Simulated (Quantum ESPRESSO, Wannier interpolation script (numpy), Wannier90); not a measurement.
# Ir: intrinsic spin Hall effect, part 2 of 2

Wanted: a Wannier model of Ir with spin–orbit coupling and its spin Hall conductivity.

Quantum ESPRESSO and Wannier90; PBE, plane waves, spinors with spin–orbit coupling; Wannier interpolation.

So far. Step 2 (The state with spin–orbit coupling): The run, held to time reversal, converged; its Fermi energy lies at 26.15 eV on this program's zero.

The database entry behind the starting cell differs from later determinations by our own check (0.1 to 0.3 % short, probably kX units), so it need not match the best structure at ambient conditions.

## 7. Check of the interpolation

Level of this step: PBE plane-wave DFT on spinors with spin-orbit coupling, PseudoDojo norm-conserving fully relativistic potentials; Wannier interpolation (Wannier90).

Before any sum the model is held against the path.

Input file w.win:

```
(the same file with)
geninterp = true
```

On the command line:

```sh
OMP_NUM_THREADS=1 postw90.x w > geninterp.out
```

What it wrote:

```text
[excerpt: banners, tables of k-points and intermediate centres left out]
                                    SYSTEM
                                    ------
                              Lattice Vectors (Ang)
                    a_1     0.000000   1.915600   1.915600
                    a_2     1.915600   0.000000   1.915600
                    a_3     1.915600   1.915600   0.000000
                   Unit Cell Volume:      14.05868  (Ang^3)
                        Reciprocal-Space Vectors (Ang^-1)
                    b_1    -1.640005   1.640005   1.640005
                    b_2     1.640005  -1.640005   1.640005
                    b_3     1.640005   1.640005  -1.640005
 *----------------------------------------------------------------------------*
 |   Site       Fractional Coordinate          Cartesian Coordinate (Ang)     |
 +----------------------------------------------------------------------------+
 | ir   1   0.00000   0.00000   0.00000   |    0.00000   0.00000   0.00000    |
 *----------------------------------------------------------------------------*
 *-------------------------------- POSTW90 -----------------------------------*
 |  Number of Wannier Functions               :                18             |
 |  Number of electrons per state             :                 1             |
 |  Scissor shift applied to conduction bands :             0.000             |
 |  Number of valence bands                   :       not defined             |
 |  Fermi energy (eV)                         :             0.000             |
 |  Output verbosity (1=low, 5=high)          :                 1             |
 |  Timing Level (1=low, 5=high)              :                 1             |
 |  Optimisation (0=memory, 3=speed)          :                 3             |
[... cut ...]
 |  Global interpolation k-points defined     :                 F             |
 *----------------------------------------------------------------------------*
 *----------------------------------------------------------------------------*
 *------------------------Generic Band Interpolation--------------------------*
 |  Compute Properties at given k-points      :                 T             |
 |  Calculate band gradients                  :                 F             |
 |  Write data into a single file             :                 T             |
 *----------------------------------------------------------------------------*
 *---------------------------------- K-MESH ----------------------------------*
 +----------------------------------------------------------------------------+
 |                    Distance to Nearest-Neighbour Shells                    |
 |                    ------------------------------------                    |
 |          Shell             Distance (Ang^-1)          Multiplicity         |
 |          -----             -----------------          ------------         |
 +----------------------------------------------------------------------------+
 | The b-vectors are chosen automatically                                     |
 | The following shells are used:                       1                     |
 +----------------------------------------------------------------------------+
 |                        Shell   # Nearest-Neighbours                        |
 |                        -----   --------------------                        |
 |                          1               8                                 |
 +----------------------------------------------------------------------------+
 | Completeness relation is fully satisfied [Eq. (B1), PRB 56, 12847 (1997)]  |
 +----------------------------------------------------------------------------+
 |                  b_k Vectors (Ang^-1) and Weights (Ang^2)                  |
 |                  ----------------------------------------                  |
 |            No.         b_k(x)      b_k(y)      b_k(z)        w_b           |
 |            ---        --------------------------------     --------        |
 +----------------------------------------------------------------------------+
 |                           b_k Directions (Ang^-1)                          |
 |                           -----------------------                          |
 |            No.           x           y           z                         |
 |            ---        --------------------------------                     |
 +----------------------------------------------------------------------------+
 Reading restart information from file w.chk :
 written on   at 21:43:51 ... done
 *---------------------------------------------------------------------------*
 |                      Generic Band Interpolation routines                  |
 *---------------------------------------------------------------------------*
 |                                All done.                                  |
 *---------------------------------------------------------------------------*
 All done: postw90 exiting
```

Wannier model against the run's bands. Electronic bands along the path, in eV, zero at the Fermi level; # counts the bands kept:

```
  point     #3     #4     #5     #6     #7     #8     #9    #10
      Γ  -4.28  -4.28  -3.45  -3.45  -1.06  -1.06  -1.06  -1.06
halfway  -3.41  -3.41  -1.88  -1.88  -1.68  -1.68  -0.10  -0.10
      X   0.74   0.74   1.19   1.19   1.40   1.40   2.08   2.08
halfway  -1.10  -1.10   0.28   0.28   1.42   1.42   4.60   4.60
      U  -3.02  -3.02  -0.90  -0.90   0.72   0.72   6.29   6.29
halfway  -4.67  -4.67  -1.72  -1.72   0.91   0.91   6.86   6.86
      K  -3.02  -3.02  -0.90  -0.90   0.72   0.72   6.29   6.29
halfway  -4.04  -4.04  -2.48  -2.48  -2.15  -2.15   0.94   0.94
      Γ  -4.28  -4.28  -3.45  -3.45  -1.06  -1.06  -1.06  -1.06
halfway  -4.03  -4.03  -3.00  -3.00  -1.20  -1.20  -0.64  -0.64
      L  -3.63  -3.63  -0.94  -0.94   0.67   0.67   1.26   1.26
```

The same for DFT:

```
point     #3     #4     #5     #6     #7     #8     #9    #10
    Γ  -4.28  -4.28  -3.45  -3.45  -1.06  -1.06  -1.06  -1.06
    X   0.74   0.74   1.19   1.19   1.40   1.40   2.08   2.08
    U  -3.05  -3.05  -0.89  -0.89   0.72   0.72   6.21   6.21
    K  -3.05  -3.05  -0.89  -0.89   0.72   0.72   6.21   6.21
    Γ  -4.28  -4.28  -3.45  -3.45  -1.06  -1.06  -1.06  -1.06
    L  -3.63  -3.63  -0.94  -0.94   0.67   0.67   1.26   1.26
```

This step gave:

```yaml
miss_along_the_path_near_the_fermi_energy_r_m_s: 0.0084 eV
miss_along_the_path_near_the_fermi_energy_largest: 0.0632 eV
```

## 8. Interpolation on dense meshes

The spin Berry curvature peaks sharply where spin–orbit coupling splits states near the Fermi energy, so the sum is repeated on finer meshes, and a temperature smooths the occupation step.

A script takes Wannier90's subspace and gauge as they are, with no iterations of its own, and reads the exact spin matrices. Pairs of states closer than 0.02 eV are damped in the spin and orbital sums (the key broadening serves the optics alone). Meshes are rounded to multiples of the Wannier mesh, and the results are averaged over the point group, which imposes its zeros and equalities. 

Input file berry.in:

```
seed = w
model = wannier90
reduce_mesh = true
fermi_energy = 26.14858
temperature = 300
threads = 4
electrons = 9
meshes = 42 42 42  96 96 96  144 144 144
outer_window = 14.75 69.41
frozen_window = 14.75 29.15
broadening = 0.05
```

On the command line:

```sh
python berry.py berry.in
```

What it wrote:

```text
Wannier interpolation of Berry-phase quantities

 bands 38, functions 18, k-points 216 (6 6 6), neighbours 8
 states in the outer window: 32 to 36; frozen: 10 to 12
 subspace: Omega_I = 14.6599 A^2 [...]; least singular value of the projections 8.85e-02; [...]; share on the trial orbitals 0.9891
 total spread 23.7272 A^2
   n      centre (A)                     spread (A^2)
   1    0.0000    0.0000    0.0000     1.6038
   2    0.0000    0.0000    0.0000     1.6038
   3    0.0000    0.0000    0.0000     2.0105
   4    0.0000    0.0000    0.0000     2.0105
   5    0.0000    0.0000    0.0000     2.0106
   6    0.0000    0.0000    0.0000     2.0106
[...]
sums are averaged over 96 operations of the point group (48 with time reversal)
 Fermi level of the model for 9 electrons at 300 K: 26.1853 eV (+37 meV from the typed one)
 model ready after 5 s

 anomalous Hall conductivity at the Fermi level (S/cm)
   mesh            T = 0: yz          zx          xy    |  T: yz          zx          xy       seconds   points summed
   42   42   42          0.0         0.0         0.0  |         0.0         0.0         0.0      11.1     74088
   96   96   96          0.0         0.0         0.0  |         0.0         0.0         0.0       4.9     31320
  144  144  144          0.0         0.0         0.0  |         0.0         0.0         0.0      14.1     89208
 mesh 42 42 42: spin Hall z:xy x:yz y:zx     289.8     289.8     289.8; orbital    4963.0    4963.0    4963.0; Nernst   0.000   0.000   0.000
 mesh 96 96 96: spin Hall z:xy x:yz y:zx     289.4     289.4     289.4; orbital    4960.4    4960.4    4960.4; Nernst   0.000   0.000   0.000
 mesh 144 144 144: spin Hall z:xy x:yz y:zx     291.5     291.5     291.5; orbital    4958.4    4958.4    4958.4; Nernst   0.000   0.000   0.000
 largest part removed by the averaging on the shifted mesh 42 42 42 (noise of model and mesh): ahc 0, shc 8, ohc 15

 at the Fermi level, T = 300 K: states below 9.000, density of states 0.897 /eV a cell
[...]
plasma energies xx yy zz (eV):   10.009   10.009   10.009
[...]
spin Hall conductivity ((hbar/e) S/cm); rows current, columns field
   x         0.0        0.0        0.0
             0.0        0.0      291.5
             0.0     -291.5        0.0
   y         0.0        0.0     -291.5
             0.0        0.0        0.0
           291.5        0.0        0.0
   z         0.0      291.5        0.0
          -291.5        0.0        0.0
             0.0        0.0        0.0
 orbital (atom-centred) Hall conductivity ((hbar/e) S/cm); rows current, columns field
   x         0.0        0.0        0.0
             0.0        0.0     4958.4
             0.0    -4958.4        0.0
   y         0.0        0.0    -4958.4
             0.0        0.0        0.0
          4958.4        0.0        0.0
   z         0.0     4958.4        0.0
         -4958.4        0.0        0.0
             0.0        0.0        0.0
[...]
done after 35 s
```

Elapsed: 35 s, on 4 threads; peak memory 0.25 GiB.

Counting electrons on the dense mesh moves the Fermi energy by +37 meV from the typed one; the mesh and smearing of the self-consistent run and the miss of the model all enter. All sums of the script use the moved value.

The model follows the run's bands within 1.5 eV of the Fermi energy to 8.4 meV r.m.s. and 63 meV at worst, inside the 50 and 400 meV that were set as limits.

On the meshes from coarse to fine the spin Hall component z:xy at 300 K reads 290, 289 and 292 (hbar/e) S/cm. The last step changes it by under 1 %, so at the Fermi energy the sum has settled for this model.

T = 300 K, mesh [144, 144, 144]. Table of spin Hall conductivity, z:xy = x:yz = y:zx by shift of the Fermi energy, zero at the neutral filling:

shift of the Fermi energy (eV), spin Hall conductivity, z:xy = x:yz = y:zx ((hbar/e) S/cm) and a bar from the least value:
```
    -1.50       -519 ##
    -1.35       -621 #
    -1.20       -706 
    -1.05       -528 ##
    -0.95       -425 ###
    -0.80       -327 ####
    -0.65       -238 #####
    -0.50       -143 ######
    -0.35        -36 ########
    -0.20         88 #########
    -0.05        236 ###########
     0.00        292 ###########
     0.05        350 ############
     0.20        553 ##############
     0.35        765 #################
     0.50        983 ###################
     0.65       1262 ######################
     0.80       1722 ###########################
     0.95       1967 ##############################
     1.05       1962 ##############################
     1.20       1847 #############################
     1.35       1657 ###########################
     1.50       1476 ########################
```

## 9. Spin Hall conductivity by postw90

postw90 gives one component by its own formula, as a check of size and sign.

Input file w.win:

```
(the same file with)
berry = true
berry_task = shc
shc_method = qiao
berry_kmesh = 30 30 30
shc_alpha = 1
shc_beta = 2
shc_gamma = 3
kubo_adpt_smr = false
kubo_smr_fixed_en_width = 0.02
fermi_energy_min = 25.1486
fermi_energy_max = 27.1486
fermi_energy_step = 0.1
```

On the command line:

```sh
OMP_NUM_THREADS=1 mpirun -n 4 postw90.x w > shc.out
```

What it wrote:

```text
[excerpt: banners, tables of k-points and intermediate centres left out]
                                    SYSTEM
                                    ------
                              Lattice Vectors (Ang)
                    a_1     0.000000   1.915600   1.915600
                    a_2     1.915600   0.000000   1.915600
                    a_3     1.915600   1.915600   0.000000
                   Unit Cell Volume:      14.05868  (Ang^3)
                        Reciprocal-Space Vectors (Ang^-1)
                    b_1    -1.640005   1.640005   1.640005
                    b_2     1.640005  -1.640005   1.640005
                    b_3     1.640005   1.640005  -1.640005
 *----------------------------------------------------------------------------*
 |   Site       Fractional Coordinate          Cartesian Coordinate (Ang)     |
 +----------------------------------------------------------------------------+
 | ir   1   0.00000   0.00000   0.00000   |    0.00000   0.00000   0.00000    |
 *----------------------------------------------------------------------------*
 *-------------------------------- POSTW90 -----------------------------------*
 |  Number of Wannier Functions               :                18             |
 |  Number of electrons per state             :                 1             |
 |  Scissor shift applied to conduction bands :             0.000             |
 |  Number of valence bands                   :       not defined             |
 |  Fermi energy     :      21 steps from   25.149 to   27.149 eV             |
 |  Output verbosity (1=low, 5=high)          :                 1             |
 |  Timing Level (1=low, 5=high)              :                 1             |
 |  Optimisation (0=memory, 3=speed)          :                 3             |
[... cut ...]
 +----------------------------------------------------------------------------+
 | Completeness relation is fully satisfied [Eq. (B1), PRB 56, 12847 (1997)]  |
 +----------------------------------------------------------------------------+
 |                  b_k Vectors (Ang^-1) and Weights (Ang^2)                  |
 |                  ----------------------------------------                  |
 |            No.         b_k(x)      b_k(y)      b_k(z)        w_b           |
 |            ---        --------------------------------     --------        |
 +----------------------------------------------------------------------------+
 |                           b_k Directions (Ang^-1)                          |
 |                           -----------------------                          |
 |            No.           x           y           z                         |
 |            ---        --------------------------------                     |
 +----------------------------------------------------------------------------+
 Reading restart information from file w.chk :
 written on   at 21:43:51 ... done
 Reading overlaps from w.mmn in get_AA_R
 Reading spin matrices from w.spn in get_SS_R : Created
 Reading spin matrices from w.spn in get_SHC_R : Created
 Reading overlaps from w.mmn in get_SHC_R
 Properties calculated in module  b e r r y
   * Spin Hall Conductivity
     Qiao's SHC (Phys.Rev.B 98.214402)
     Fermi energy scan
 Calculation started
 Interpolation grid: 30 30 30
 Using fixed smearing
       fixed smearing width    0.020 eV
 Output data files related to Spin Hall conductivity:
   * w-shc-fermiscan.dat
 All done: postw90 exiting
```

T = 0 K, mesh [30, 30, 30]. Table of spin Hall conductivity, z:xy by shift of the Fermi energy, zero at the Fermi energy typed for the model:

```csv
shift of the Fermi energy (eV),"spin Hall conductivity, z:xy ((hbar/e) S/cm)"
-1.000,-513
-0.900,-326
-0.800,-310
-0.700,-276
-0.600,-274
-0.500,-244
-0.400,-38.4
-0.300,38
-0.200,44.5
-0.100,140
0.000,181
0.100,300
0.200,535
0.300,591
0.400,728
0.500,817
0.600,1146
0.700,1386
0.800,1499
0.900,1816
1.000,1976
```

The scan is centred on the Fermi energy typed for the model. At zero temperature and on this coarse mesh it is a rough check: at zero shift it gives 181, and the dense sum at 300 K gave 292 for this component, at a Fermi energy moved by +37 meV.

## 10. Size in conductance quanta

The volume an atom is 14.06 Å³, and its cube root, d = 2.41 Å, serves as a length scale. One conductance quantum over that length gives (e²/h)/d = 3.874×10⁻⁵ S / 2.41×10⁻⁸ cm = 1607 S/cm. The computed 292 (ħ/e) × S/cm is 0.18 of that. For a sample with a resistivity of 50 μΩ cm (σ = 2×10⁴ S/cm, a value assumed for the example) the spin Hall angle, θ = (2e/ħ) σ_s/σ, would be 2 × 292/20000 = 2.9 %; authors who leave out the factor 2 quote half of that.

## 11. Summary of results

| Quantity | Value |
| --- | --- |
| spin Hall conductivity z:xy (spin:current,field) at 300 K | 292 (hbar/e) S/cm |
| Wannier functions | 18, miss along the path 8.4 meV r.m.s. near the Fermi energy |

In words: The spin Hall conductivity z:xy is 292 (hbar/e) S/cm. Along the transition series the intrinsic spin Hall conductivity tends to be negative up to about seven s and d electrons an atom and positive beyond, following the sign of L·S. This crystal has 9, and its sign follows the trend. Only the intrinsic part is computed; wherever there are carriers, scattering adds side-jump and skew parts of either sign.

[Logs and program files are shortened in this print: banners, set-up blocks, solver, clock and traceback lines can be left out without a mark of their own.]

[Logs are printed without paths, hosts, clocks, repeated set-up lines and the standing remarks that a program may print on its own settings, such as how far it seeks lower states.]

[Hosts, paths, dates, database ids (printed as entryN), source tags and the programs' standing remarks are cut or masked in the printed files.]

[Where a cell is said to come from a database of computed structures, the database is the Materials Project.]

[Lattice constants of own cells that a recipe calls measured were typed without a cited source.]

[This study's Quantum ESPRESSO runs used version 7.5.]
